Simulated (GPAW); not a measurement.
# RbBr (Fm-3m): dielectric function, part 2 of 2

Wanted: the dielectric function of RbBr (Fm-3m), with cost.

GPAW 26.7.0; PBE and many-body steps on it, plane waves.

So far. Step 3 (RPA response): The static value is 2.36. Step 4 (ALDA response): The static value is 2.53.

The database entry behind the starting cell differs from later determinations by our own check (about 0.5 % short), so it need not match the best structure at ambient conditions.

## Step 5: RPA response, local-field cutoff (6×6×6 mesh, 107 bands, screening to 5 eV, broadening 0.2 eV)

This step: linear response, RPA, on PBE, plane waves, PAW.

run.py reads:

```python
import json
import numpy as np
from gpaw.mpi import world
from gpaw.response.df import DielectricFunction

df = DielectricFunction('full.gpw',
    ecut=5,
    nbands=107,
    eta=0.2,
    frequencies={'type': 'nonlinear', 'domega0': 0.05, 'omega2': 10.0},
    intraband=False,
    txt='df.txt')
res = {'optical': {}, 'eels': []}
for d in 'x':
    y0, y = df.get_dielectric_function(direction=d, xc='RPA', filename=None)
    res['optical'][d] = [y0.real, y0.imag, y.real, y.imag]
res['w'] = df.get_frequencies()
for q_c in [[0.8333333333, 0, 0]]:
    res['eels'].append(df.get_eels_spectrum(q_c=q_c, xc='RPA', filename=None))

if world.rank == 0:
    with open('result.json', 'w') as f:
        json.dump(res, f, default=lambda x: x.tolist())
```

On the command line:

```bash
mpirun -n 4 gpaw python run.py
```

Numbers of over 12 decimals in the logs are rounded to 6 here.

The log of the run:

```text
Using integrator: PointIntegrator
NonLinearFrequencyDescriptor(from 0.000 to 90.317 eV, 382 points)
Nonperiodic BCs:  [False False False]
Using integrator: PointIntegrator
NonLinearFrequencyDescriptor(from 0.000 to 90.317 eV, 382 points)
Nonperiodic BCs:  [False False False]

Calculating chi0 body with:
    Ground state adapter containing:
    Number of spins: 1
    Number of kpoints: 216
    Number of irreducible kpoints: 16
    Number of completely occupied states: 8
    Number of partially occupied states: 8
    Occupied states memory: 1.6875 M / cpu

    Linear response parametrization:
    q_c: [0.0, 0.0, 0.0]
    Number of frequency points: 382
    Planewave cutoff: 5.0
    Number of bands: 107
    Number of planewaves: 1
    Broadening (eta): 0.2
    comm.size: 4
    kncomm.size: 4
    blockcomm.size: 1

    Memory estimate of potentially large arrays:
        chi0_wGG: 0.00582886 M / cpu
Integrating chi0 body.

Symmetries of q_c:
    Direct symmetries (Uq -> q): 48
    Indirect symmetries (TUq -> q): 0
In total 48 allowed symmetries.

  [... matrices ...]
16 groups of equivalent kpoints. 92.592593% reduction.

Integral kind: spectral function

Calculating chi0 optical extensions with:
    Ground state adapter containing:
    Number of spins: 1
    Number of kpoints: 216
    Number of irreducible kpoints: 16
    Number of completely occupied states: 8
    Number of partially occupied states: 8
    Occupied states memory: 1.6875 M / cpu

    Linear response parametrization:
    Number of frequency points: 382
    Planewave cutoff: 5.0
    Number of bands: 107
    Number of planewaves: 1
    Broadening (eta): 0.2
Integrating chi0 head and wings.

Symmetries of q_c:
    Direct symmetries (Uq -> q): 48
    Indirect symmetries (TUq -> q): 0
In total 48 allowed symmetries.

  [... matrices ...]
16 groups of equivalent kpoints. 92.592593% reduction.

Integral kind: spectral function wings

Calculating chi0 body with:
    Ground state adapter containing:
    Number of spins: 1
    Number of kpoints: 216
    Number of irreducible kpoints: 16
    Number of completely occupied states: 8
    Number of partially occupied states: 8
    Occupied states memory: 1.6875 M / cpu

    Linear response parametrization:
    q_c: [0.8333333333, 0.0, 0.0]
    Number of frequency points: 382
    Planewave cutoff: 5.0
    Number of bands: 107
    Number of planewaves: 1
    Broadening (eta): 0.2
    comm.size: 4
    kncomm.size: 4
    blockcomm.size: 1

    Memory estimate of potentially large arrays:
        chi0_wGG: 0.00582886 M / cpu
Integrating chi0 body.

Symmetries of q_c:
    Direct symmetries (Uq -> q): 6
    Indirect symmetries (TUq -> q): 0
In total 6 allowed symmetries.

  [... matrices ...]
56 groups of equivalent kpoints. 74.074074% reduction.

Integral kind: spectral function
```

It took 6.3 s on 4 MPI ranks of Arm Neoverse V2, shared host; peak memory 0.98 GiB.

This step gave:

- ε at zero frequency: 2.816
- the same without local fields: 2.816

The static value is 2.82.

The ε₂ has structure finer than the step of the table below, so its rows give means over 1 eV, whole bins alone (the curve runs from 0 to 39.8 eV). Peaks (eV: height): xx, no local fields 7.2: 3.71, 9.0: 4.14, 14.6: 2.10, 17.4: 2.15; xx, local fields 7.2: 3.71, 9.0: 4.14, 14.6: 2.10, 17.4: 2.15.

RPA, broadening 0.2 eV. Table of ε₂ by photon energy; means over each step:

```
photon energy (eV)  xx, no local fields  xx, local fields
                 1               0.0106            0.0106
                 2               0.0244            0.0244
                 3               0.0494            0.0494
                 4                0.160             0.160
                 5                0.693             0.693
                 6                 1.77              1.77
                 7                 3.09              3.09
                 8                 2.21              2.21
                 9                 3.35              3.35
                10                 2.46              2.46
                11                 1.09              1.09
                12                0.936             0.936
                13                0.781             0.781
                14                 1.35              1.35
                15                 1.92              1.92
                16                 1.33              1.33
                17                 1.54              1.54
                18                 1.83              1.83
                19                 1.27              1.27
                20                 1.09              1.09
                21                0.720             0.720
                22                0.392             0.392
                23                0.417             0.417
                24                0.279             0.279
                25                0.221             0.221
                26                0.228             0.228
                27                0.230             0.230
                28                0.184             0.184
                29                0.155             0.155
                30                0.113             0.113
                31               0.0864            0.0864
                32               0.0879            0.0879
                33               0.0661            0.0661
                34               0.0535            0.0535
                35               0.0498            0.0498
                36               0.0554            0.0554
                37               0.0498            0.0498
                38               0.0369            0.0369
                39               0.0324            0.0324
```

## Step 6: RPA response, fewer bands (6×6×6 mesh, 10 bands, screening to 50 eV, broadening 0.2 eV)

Edit run.py of step 5 so:

```diff
@@ -6,4 +6,4 @@
 df = DielectricFunction('full.gpw',
-    ecut=5,
-    nbands=107,
+    ecut=50,
+    nbands=10,
     eta=0.2,
@@ -17,3 +17,3 @@
 res['w'] = df.get_frequencies()
-for q_c in [[0.8333333333, 0, 0]]:
+for q_c in []:
     res['eels'].append(df.get_eels_spectrum(q_c=q_c, xc='RPA', filename=None))
```

On the command line:

```bash
mpirun -n 4 gpaw python run.py
```

The log of the run:

```text
Using integrator: PointIntegrator
NonLinearFrequencyDescriptor(from 0.000 to 32.488 eV, 278 points)
Nonperiodic BCs:  [False False False]
Using integrator: PointIntegrator
NonLinearFrequencyDescriptor(from 0.000 to 32.488 eV, 278 points)
Nonperiodic BCs:  [False False False]

Calculating chi0 body with:
    Ground state adapter containing:
    Number of spins: 1
    Number of kpoints: 216
    Number of irreducible kpoints: 16
    Number of completely occupied states: 8
    Number of partially occupied states: 8
    Occupied states memory: 1.6875 M / cpu

[...]
Ground state adapter containing:
    Number of spins: 1
    Number of kpoints: 216
    Number of irreducible kpoints: 16
    Number of completely occupied states: 8
    Number of partially occupied states: 8
    Occupied states memory: 1.6875 M / cpu

    Linear response parametrization:
    Number of frequency points: 278
    Planewave cutoff: 50.0
    Number of bands: 10
    Number of planewaves: 59
    Broadening (eta): 0.2
Integrating chi0 head and wings.

Symmetries of q_c:
    Direct symmetries (Uq -> q): 48
    Indirect symmetries (TUq -> q): 0
In total 48 allowed symmetries.

  [... matrices ...]
16 groups of equivalent kpoints. 92.592593% reduction.

Integral kind: spectral function wings
```

Run time: 3 s. Hardware: 4 MPI ranks; peak memory 0.56 GiB; 12 s of CPU time.

This step gave:

```
ε at zero frequency           : 1.726
the same without local fields : 1.777
```

## Step 7: RPA response, scissors (6×6×6 mesh, 107 bands, screening to 50 eV, broadening 0.2 eV)

Edit run.py of step 6 so:

```diff
@@ -7,3 +7,3 @@
     ecut=50,
-    nbands=10,
+    nbands=107,
     eta=0.2,
@@ -11,2 +11,3 @@
     intraband=False,
+    eshift=1.0,
     txt='df.txt')
```

On the command line:

```bash
mpirun -n 4 gpaw python run.py
```

The log of the run:

```text
Using integrator: PointIntegrator
NonLinearFrequencyDescriptor(from 0.000 to 90.317 eV, 382 points)
Nonperiodic BCs:  [False False False]
Using integrator: PointIntegrator
NonLinearFrequencyDescriptor(from 0.000 to 90.317 eV, 382 points)
Nonperiodic BCs:  [False False False]

Calculating chi0 body with:
    Ground state adapter containing:
    Number of spins: 1
    Number of kpoints: 216
    Number of irreducible kpoints: 16
    Number of completely occupied states: 8
    Number of partially occupied states: 8
    Occupied states memory: 1.6875 M / cpu

[...]
Ground state adapter containing:
    Number of spins: 1
    Number of kpoints: 216
    Number of irreducible kpoints: 16
    Number of completely occupied states: 8
    Number of partially occupied states: 8
    Occupied states memory: 1.6875 M / cpu

    Linear response parametrization:
    Number of frequency points: 382
    Planewave cutoff: 50.0
    Number of bands: 107
    Number of planewaves: 59
    Broadening (eta): 0.2
Integrating chi0 head and wings.

Symmetries of q_c:
    Direct symmetries (Uq -> q): 48
    Indirect symmetries (TUq -> q): 0
In total 48 allowed symmetries.

  [... matrices ...]
16 groups of equivalent kpoints. 92.592593% reduction.

Integral kind: spectral function wings
```

It took 4.6 s on 4 MPI ranks; peak memory 1.1 GiB; 18 s of CPU time.

Numbers from this step:

| Quantity | Value |
| --- | --- |
| ε at zero frequency | 2.238 |
| the same without local fields | 2.638 |

The static value is 2.24.

## Step 8: RPA response, more bands than the file holds (6×6×6 mesh, 321 bands, screening to 30 eV, broadening 0.2 eV)

Edit run.py of step 7 so:

```diff
@@ -6,4 +6,4 @@
 df = DielectricFunction('full.gpw',
-    ecut=50,
-    nbands=107,
+    ecut=30,
+    nbands=321,
     eta=0.2,
@@ -11,3 +11,2 @@
     intraband=False,
-    eshift=1.0,
     txt='df.txt')
```

On the command line:

```bash
mpirun -n 4 gpaw python run.py
```

The log of the run:

```text

--- the script ended with ---
AssertionError: (321, 124)
```

Elapsed: 12 s, on 4 MPI ranks; peak memory 0.56 GiB.

The run stopped with an error after 12 s.

The fault put into this input: more bands than the file holds.

## Step 9: The runs together

Times are wall times on 4 MPI ranks of Arm Neoverse V2, shared host, good to a factor of about two.

```
                                                                                           run  ε(0)  without local fields   time
                                                                                  RPA response  2.36                  2.82   14 s
                                                                                 ALDA response  2.53                  2.82  8.2 s
RPA response, local-field cutoff (6×6×6 mesh, 107 bands, screening to 5 eV, broadening 0.2 eV)  2.82                  2.82  6.3 s
       RPA response, fewer bands (6×6×6 mesh, 10 bands, screening to 50 eV, broadening 0.2 eV)  1.73                  1.78    3 s
         RPA response, scissors (6×6×6 mesh, 107 bands, screening to 50 eV, broadening 0.2 eV)  2.24                  2.64  4.6 s
```

## Step 10: Results

| Property | Result |
| --- | --- |
| RPA response | ε(0) 2.36 |
| ALDA response | ε(0) 2.53 |
| RPA response, local-field cutoff (6×6×6 mesh, 107 bands, screening to 5 eV, broadening 0.2 eV) | ε(0) 2.82 |
| RPA response, fewer bands (6×6×6 mesh, 10 bands, screening to 50 eV, broadening 0.2 eV) | ε(0) 1.73 |
| RPA response, scissors (6×6×6 mesh, 107 bands, screening to 50 eV, broadening 0.2 eV) | ε(0) 2.24 |

In the optical limit the electronic ε(0) is 2.36, against 2.82 without local fields. ALDA response: ε(0) = 2.53. RPA response, local-field cutoff (6×6×6 mesh, 107 bands, screening to 5 eV, broadening 0.2 eV): ε(0) = 2.82. RPA response, fewer bands (6×6×6 mesh, 10 bands, screening to 50 eV, broadening 0.2 eV): ε(0) = 1.73. RPA response, scissors (6×6×6 mesh, 107 bands, screening to 50 eV, broadening 0.2 eV): ε(0) = 2.24. ε(0) converges slowly with a Γ-centred mesh, and this one is not shown settled. Unless a shift is named, the levels are those of the density functional, and only a kernel with a long-range part can bind an exciton.

[Paths, hosts, dates, memory and timing lines, banners, echoed tables and standing remarks are left out of the program output.]

[Logs are printed without paths, hosts, clocks, repeated set-up lines and the standing remarks that a program may print on its own settings, such as how far it seeks lower states.]

[Runs of the session that timed out or met a known fault of the program may be left out.]

[Hosts, paths, dates, database ids (printed as entryN), source tags and the programs' standing remarks are cut or masked in the printed files.]
